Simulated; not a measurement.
## SrMgFeO3: parallel and opposed starts: cost of one run

PBEsol; plane-wave spin-polarised DFT, collinear, default PAW files, self-consistent single point. The cell holds 12 atoms.

The cell is doubled to 12 atoms to hold this order.

Contents of input.yaml:

```yaml
crystal:
  lattice:
    - [6.723157936, 0.0, 0.0]
    - [-0.0062782628, 4.2933991616, 0.0]
    - [-1.6120715164, -2.1376454181, 5.3496904999]
  atoms:
    - { symbol: Sr, position: [0.182865075, 0.3721346, 0.54212793] }
    - { symbol: Sr, position: [0.682865075, 0.3721346, 0.54212793] }
    - { symbol: Mg, position: [0.343506545, 0.6815561, 0.16019167] }
[... 3 atom lines left out ...]
    - { symbol: O, position: [0.04127747, 0.57251162, 0.94242037] }
    - { symbol: O, position: [0.54127747, 0.57251162, 0.94242037] }
    - { symbol: O, position: [0.42125674, 0.87061032, 0.53763009] }
    - { symbol: O, position: [0.92125674, 0.87061032, 0.53763009] }
    - { symbol: O, position: [0.341336195, 0.18044058, 0.15796518] }
    - { symbol: O, position: [0.841336195, 0.18044058, 0.15796518] }
magnetization:
  spin_polarized: true
kpoints:
  mp_grid: { grid: [4, 6, 4] }
hamiltonian:
  xc: pbesol
scf:
  occupations: { method: fermi_dirac, width: 0.05 }
checkpoint:
  write: ground.run
  compress: false
  write_wavefunctions: false
  write_every: 100000
```

Run with:

```console
dft run input.yaml --threads 4 --pin off --max-ram 8192MiB --backend cpu --events-out ev --progress --plain --runs-dir out
```

The cutoff in use is 420 eV. For reference, a run of the same kind (6 atoms, 100 k-points, 35 bands, 1,501 plane waves and two spins; 14 SCF cycles) took 27 s and 0.65 GiB on the same hardware.

Q: Estimate wall time and peak memory on 4 threads of Arm Neoverse V1, shared host.

A cutoff of 420 eV is a sphere of radius 10.5 Å⁻¹, so a cell of 154 Å³ holds about V·G³/6π² = 3,018 plane waves. Symmetry cuts the 4×6×4 mesh from 96 to 52 points. The run has 52 k-points, 70 bands, 3,015 plane waves and two spins. Taking the work of a cycle as k-points × spins × bands × plane waves, that is 2.1 times the reference, or 56 s at the reference's 14 cycles. The run needed 19 SCF cycles, which makes it about 76 s. One copy of the wavefunctions takes 0.33 GiB at 16 bytes a coefficient, against 0.16 GiB in the reference; grids, projectors and work arrays come on top. Measured: about 64 s, with a peak of 1 GiB. The estimate holds within 25 %.

[Logs and program files are shortened in this print: banners, set-up blocks, solver, clock and traceback lines can be left out without a mark of their own.]

[Logs are printed without paths, hosts, clocks, repeated set-up lines and the standing remarks that a program may print on its own settings, such as how far it seeks lower states.]

[Hosts, paths, dates, database ids (printed as entryN), source tags and the programs' standing remarks are cut or masked in the printed files.]

[Where a cell is said to come from a database of computed structures, the database is the Materials Project.]
